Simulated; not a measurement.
# GaN (P6_3mc): V_Ga, q = +1, part 2 of 2

Aim: the structure, spin and electronic states of V_Ga in GaN (P6_3mc) with charge +1. The model is a cell of 72 host atoms with 1 Ga taken out.

Plane-wave PAW DFT, r2SCAN; relaxation and single points of a defect supercell at fixed charge in a uniform background.

So far: The starting structure; Relaxing the atoms, r2SCAN.

## 3. Levels and charges at this geometry

Level of this step: plane-wave PAW DFT, r2SCAN; single point of a charged defect supercell on the structure relaxed with r2SCAN; PAW set soft_1.

The relaxed structure is kept and the sampling changed to a 2×2×2 shifted mesh. This run also reports how far each state near the gap is spread.

The sampling is now a 2×2×2 shifted mesh.

qp1.point/input.yaml

```yaml
crystal:
  checkpoint: "../qp1.relax.run"
  host: checkpoint
total_charge: 1
basis:
  ecutwfc: 500
  xc_grid: 2
hamiltonian:
  xc: r2scan
  pseudopotentials: { kind: paw, paw: { folder: soft_1 } }
kpoints:
  mp_grid: { grid: [2, 2, 2], shift: [0.5, 0.5, 0.5] }
scf:
  occupations: { method: fermi_dirac, width: 0.01 }
  max_iter: 100
output:
  forces: true
  eigenvalues: true
  charged_corrections:
    epsilon: [5.83, 5.83, 6.02]
    static_epsilon: [10.1, 10.1, 11.19]
    defect_position: [0.444444, 0.555556, 0.499553]
  eigenstates: { localisation: true }
  populations: true
checkpoint:
  read: "../qp1.relax.run"
  write: "../qp1.point.run"
  compress: false
  write_wavefunctions: false
  write_every: 100000
```

On the command line:

```console
$ dft run input.yaml --threads 8 --pin off --max-ram 15073MiB --backend cpu --events-out ev --progress --plain --runs-dir out
```

Numbers of over 12 decimals in the logs are rounded to 6 here.

Log:

```text
[...]
crystal.checkpoint: the structure is that of <dir>, a `relax` run, at its step 5: its result, under r2scan at a charge of 1 e; 71 atoms read, 0 with a starting moment; crystal.structure_sha256 for this input is
[...]
Crystal: 71 atoms, lattice volume = 818.845 Å³
Basis set: ecut = 500 eV, 20899 PW (Γ), exchange–correlation on 144×144×160 points (8 copies of the dense FFT grid, shifted against one another)
Bands: 388, of which v1, the nominal top of the filled ones, is band 317 counted from 1 (316 counted from 0)
Symmetry: 1 space group operations
[...]
k-points: 4 of 8 (time reversal used)
[...]
Stability of the state it starts from, as read at its close in the unpolarized treatment: not read negative (Ritz values of 1 − χ₀K, real part plus size of imaginary part, from 0.92 to 1.1, by its mixing steps under no symmetry)
[...]
SCF iter  14: F=-146560.540129 eV  HF=-146560.540129 eV  |F-HF|=2.97e-9  |Δ(HF+E_count)|=   5.91e-8  Δρ=1.20e-6  dr2=1.44e-8  dr2_τ=6.84e-10  ethr=1.58e-11  ⟨swp⟩=2.0  Hψ=4997  notcnv=0
SCF 1 converged in 14 iterations: F = -146560.540129 eV  dr2 = 1.44e-8
[...]
SCF converged after 14 iterations
Free energy (F): -146560.540129 eV
[...]
Internal energy: -146560.540092 eV  (E = F + TS)
E sigma→0 (E₀):  -146560.540110 eV
Entropy (-TS):   -0.000037 eV (-0.001 meV/atom)
Fermi energy:    8.973148 eV
[...]
--- Forces (eV/Å), atoms counted from 1 ---
  atom   1  Ga     0.06148177    -0.00596695     0.03030095
  atom   2  Ga     0.13732203    -0.02304113     0.09511069
  [... 7 atoms left out ...]
  atom  10  Ga    -0.05311101    -0.09392309    -0.00958450
  atom  11  N      0.02781060     0.09822420    -0.06673884
  [... 1 atom left out ...]
  atom  13  Ga     0.12945379     0.08998882     0.03012551
  [... 12 atoms left out ...]
  atom  26  Ga     0.06204654     0.08429493    -0.03698096
  [... 7 atoms left out ...]
  atom  34  N     -0.00302008    -0.04882449    -0.04559345
  [... 1 atom left out ...]
  atom  36  Ga    -0.09059770     0.09086092     0.03100793
  [... 2 atoms left out ...]
  atom  39  N      0.02250596    -0.09438423     0.08990873
  atom  40  Ga    -0.07454356     0.06545552     0.05410671
  [... 1 atom left out ...]
  atom  42  N     -0.03753699    -0.04856143    -0.12609400
  [... 14 atoms left out ...]
  atom  57  Ga     0.03630013    -0.11077774    -0.00890178
  [... 14 atoms left out ...]
  max |Σ_I F_I| component: 3.92e-3 eV/Å
[...]
F Makov-Payne    = n/a  (the rows are of the electrons' constant alone; dft place-levels tells what screens the charge)
[...]
--- Band table (eV) ---
[...]
[... further k-points left out ...]
--- Löwdin populations: 71 sites ---
  site symbol       q [e]
     0     Ga     12.1374
     1     Ga     12.1331
  [... 7 atoms left out ...]
     9     Ga     12.1330
    10      N      5.6478
  [... 1 atom left out ...]
    12     Ga     12.1324
  [... 12 atoms left out ...]
    25     Ga     12.1331
  [... 7 atoms left out ...]
    33      N      5.6392
  [... 1 atom left out ...]
    35     Ga     12.1332
  [... 2 atoms left out ...]
    38      N      5.6454
    39     Ga     12.1322
  [... 1 atom left out ...]
    41      N      5.6460
  [... 14 atoms left out ...]
    56     Ga     12.1331
  [... 14 atoms left out ...]
  spilling = 0.001770 (of n_electrons = 634.000000)
```

The job ended after 2.1 min (8 threads of Arm Neoverse V2, shared host; peak memory 7.2 GiB).

Under r2SCAN at a 2×2×2 shifted mesh the largest force component on this structure is 0.16 eV/Å, so it isn't at rest in these settings.

States next to the filling edge at the first k-point, on the run's own zero (eigenstates.tsv). The participation number counts the atoms that a state is spread over, of 71; bands count from 0.

```
spin  band  energy (eV)  occupation  participation  largest share on  share
both   311        8.424        2.00           41.7               N16   0.05
both   312        8.474        2.00           37.5               N34   0.05
both   313        8.502        2.00           43.1               N27   0.04
both   314        8.600        2.00           27.8               N42   0.12
both   315        8.717        2.00           42.2               N11   0.05
both   316        8.762        2.00           23.3               N11   0.15
both   317        9.060        0.00            7.0               N39   0.34
both   318        9.139        0.00            6.8               N34   0.31
both   319       13.047        0.00           68.0               N24   0.02
both   320       13.807        0.00           59.7               N32   0.02
both   321       13.875        0.00           57.4               N35   0.04
```

Under r2SCAN at the first k-point of a 2×2×2 shifted mesh, the highest filled state is spread over 23 of 71 atoms, and the lowest empty one, 0.30 eV above it, is spread over 7 of 71 atoms.

Valence electrons by atom (Löwdin), nearest atoms first, with the excess over far atoms of the same element, which can also hold differences between inequivalent host sites (the log counts sites from 0):

```
atom  distance from the centre (Å)  electrons  excess
 N39                          2.13      5.645  -0.151
 N42                          2.16      5.646  -0.150
 N34                          2.17      5.639  -0.157
 N11                          2.17      5.648  -0.149
Ga36                          3.16     12.133  -0.003
Ga13                          3.16     12.132  -0.004
Ga40                          3.17     12.132  -0.004
Ga10                          3.17     12.133  -0.003
```

From the caveats of place-levels on the r2SCAN run of this state at a 2×2×2 shifted mesh, each cut to its opening words:

- charge +1: it parts from the run at its places by a charge that spreads by about 2.6 Å along one vector (1.4 Å or more is wide), by its potential at epsilon [5.83, 5.83, [...]
- charge +1: its alignment with the host at atomic sites is doubtful: the mean over the far sites moves by -0.1029 eV from their farther parts to their nearer, more than [...]

## 4. Results

```yaml
charge: +1
total_moment: none, the run has no spin polarisation
energy_over_the_lowest_state_of_this_charge_uncorrected: 1.15 eV
energy_gained_in_the_first_finished_relaxation_of_this_state_as_set_up: 2.21 eV, from the randomly displaced start
largest_displacement_from_the_ideal_sites: 0.22 Å
atoms_nearest_to_the_centre: N 2.13, N 2.16, N 2.17, N 2.17, Ga 3.16, Ga 3.16, Ga 3.17, Ga 3.17, Ga 3.17, Ga 3.17, Ga 3.17, Ga 3.17, Ga 3.18, Ga 3.18 Å
highest_filled_state_at_the_first_k_point: spread over 23 of 71 atoms
lowest_empty_state_at_the_first_k_point: 0.30 eV above it, spread over 7 of 71 atoms
```

At charge +1 the cell relaxes by 2.21 eV from its start (a figure that depends in part on that start) in its first finished relaxation; after the last one (r2SCAN) atoms stand up to 0.22 Å from the ideal sites; at the first k-point the highest filled state is spread over 23 of 71 atoms and the lowest empty one lies 0.30 eV above it. place-levels (r2SCAN) holds charge +1 at 2 μB (lowest) and 0 μB (1.04 eV over the lowest), and puts (+1/0) at 0.00 eV above the valence top, with a gap of 2.35 eV. Another run of this charge, with another spin or start, lies 1.15 eV lower under r2SCAN at a 2×2×2 shifted mesh, so this is not the ground state. The energy fell by 2.205 eV from the randomly displaced start; against the sites as typed, N11 ends farthest off, by 0.22 Å, once the mean shift is taken out. Limits: r2SCAN makes the gap too small and tends to spread out bound carriers; force components of up to 0.16 eV/Å remain in a run at the final settings.

[Logs are printed without paths, hosts, clocks, repeated set-up lines and the standing remarks that a program may print on its own settings, such as how far it seeks lower states.]

[Hosts, paths, dates, database ids (printed as entryN), source tags and the programs' standing remarks are cut or masked in the printed files.]

[A defect's name tells the site on which it was built; relaxed atoms can leave that site.]

[For some hosts the program warned that the k-mesh of the response run may be too coarse for force constants and the static dielectric constant; such warnings are not shown here.]
